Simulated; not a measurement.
Rows from a G0W0 calculation on Ge3N4 (Fd-3m) (G0W0 on LDA, plane waves, PAW; PAW set soft_1; 4×4×4 mesh, 365 empty bands, screening to 108 eV, PAW set soft_1 files), in eV. Spin-orbit coupling is left out.

```
row                       k  band   start       Σx  Σc at the solution      Vxc
  A                       Γ    c2  13.171  -11.002              -3.780  -15.631
  B                       Γ    c1  13.095  -14.490              -3.761  -19.288
  C                       Γ    v1  11.195  -22.192               3.196  -18.873
  D  (0.000, 0.250, -0.250)    c2  15.260  -11.411              -4.397  -16.873
  E  (0.000, 0.250, -0.250)    v1  11.199  -22.233               3.069  -19.073
  F  (0.000, 0.250, -0.250)    c1  14.772  -11.539              -4.265  -16.834
```

Question: Give the quasiparticle energies and the shift of each level.

The quasiparticle equation reads E = start + Σx + Σc(E) − Vxc.

```csv
row,E (eV),shift (eV)
A,14.021,+0.850
B,14.131,+1.037
C,11.072,−0.122
D,16.325,+1.065
E,11.108,−0.091
F,15.803,+1.030
```

The gap over the computed points goes from 1.90 eV to 2.91 eV.

Limits: not at the basis limit; no spin-orbit coupling.

Cost of the run (G0W0, LDA, Ge3N4, 14 atoms, k-mesh 4×4×4, cutoff 420 eV, 365 empty bands, screening cutoff 108 eV, contour deformation): 30 s of wall time on 1 × NVIDIA H100 80GB HBM3 (shared by up to 6 runs) with 2 threads of AMD EPYC 7R13 (Zen 3), shared host.

[Paths, hosts, dates, memory and timing lines, banners, echoed tables and standing remarks are left out of the program output.]

[Logs are printed without paths, hosts, clocks, repeated set-up lines and the standing remarks that a program may print on its own settings, such as how far it seeks lower states.]

[Runs of the session that timed out or met a known fault of the program may be left out.]

[Cells called generated may have been cut or substituted from an entry of the Crystallography Open Database or the Materials Project.]

[Hosts, paths, dates, database ids (printed as entryN), source tags and the programs' standing remarks are cut or masked in the printed files.]
